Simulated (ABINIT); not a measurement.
Two runs on Ca2H6Os (Fm-3m).

```xyz
9
Lattice="0.0000 3.6148 3.6148 3.6148 0.0000 3.6148 3.6148 3.6148 0.0000" Properties=species:S:1:pos:R:3 pbc="T T T"
Ca    1.8074    1.8074    1.8074
Ca    5.4222    5.4222    5.4222
H     1.7147    3.6148    3.6148
H     5.5149    3.6148    3.6148
H     3.6148    1.7147    3.6148
H     3.6148    5.5149    3.6148
H     3.6148    3.6148    1.7147
H     3.6148    3.6148    5.5149
Os    0.0000    0.0000    0.0000
```

The cell and positions are those that the Materials Project relaxed with its own functionals (PBE, PBE+U or r2SCAN), kept fixed. Spin-orbit coupling is left out unless a run names it.

The first (ABINIT, G0W0 on PBEsol, norm-conserving files, 2×2×2 mesh, 59 bands, screening to 87.1 eV, Godby-Needs plasmon pole) moved the gap on the mesh from 2.60 eV to 3.82 eV.

What gap does the second give (ABINIT, QSGW on PBEsol, norm-conserving files, 2×2×2 mesh, 59 bands, screening to 87.1 eV, Godby-Needs plasmon pole, carried to self-consistency)?

4.43 eV, that is +0.61 eV from the first. Updating levels and orbitals weakens the screening, and without vertex terms the gap overshoots.

The 2×2×2 mesh is coarse for this cell, which bears on the long-range parts of exchange and screening.

In the updated screening the q = 0 part is built from Kohn-Sham bands under a rigid shift, the other q from the quasiparticle levels.

Wall times in the study that this comes from, which may hold more runs than are used here (ABINIT, PBEsol, Ca2H6Os, 9 atoms, cutoff 33 Ha), on shared hosts:

| run | k-mesh | bands | screening cutoff | frequencies | hardware | runs | wall time |
| --- | --- | --- | --- | --- | --- | --- | --- |
| SCF | 6×6×6 | – | – | – | 4 MPI ranks of Intel Xeon Platinum 8259CL at 2.50GHz (Skylake/Cascade Lake) | 1 | 51 s |
| states at fixed density | 2×2×2 | 63 | – | – | 3 MPI ranks of Intel Xeon Platinum 8259CL at 2.50GHz (Skylake/Cascade Lake) | 1 | 18 s |
| screening | 2×2×2 | 59 | 3.2 Ha | plasmon pole | 4 MPI ranks of Intel Xeon Platinum 8259CL at 2.50GHz (Skylake/Cascade Lake) | 1 | 11 s |
| G0W0 self-energy | 2×2×2 | 59 | 3.2 Ha | plasmon pole | 4 MPI ranks of Intel Xeon Platinum 8259CL at 2.50GHz (Skylake/Cascade Lake) | 1 | 6.5 s |
| QSGW self-energy, one cycle | 2×2×2 | 59 | 3.2 Ha | plasmon pole | 4 MPI ranks of Intel Xeon Platinum 8259CL at 2.50GHz (Skylake/Cascade Lake) | 5 | 20 to 21 s each |
| screening, one cycle | 2×2×2 | 59 | 3.2 Ha | plasmon pole | 4 MPI ranks of Intel Xeon Platinum 8259CL at 2.50GHz (Skylake/Cascade Lake) | 8 | 5.8 to 8.6 s each |

Each time is that of one step. Some steps read the files of earlier runs, which need not all be listed here.

[Paths, hosts, dates, memory and timing lines, banners, echoed tables and standing remarks are left out of the program output.]

[Logs are printed without paths, hosts, clocks, repeated set-up lines and the standing remarks that a program may print on its own settings, such as how far it seeks lower states.]

[Runs of the session that timed out or met a known fault of the program may be left out.]

[Hosts, paths, dates, database ids (printed as entryN), source tags and the programs' standing remarks are cut or masked in the printed files.]

[G0W0 gaps are taken among the corrected bands and points alone; a level outside them can change the order at an edge.]

[Where the unnamed code stands beside ABINIT at settings called matched, ABINIT's density can come from a denser mesh and the files from another edition; pairs whose starting gaps differed by over 0.03 eV were left out, so agreement reads better than it is.]
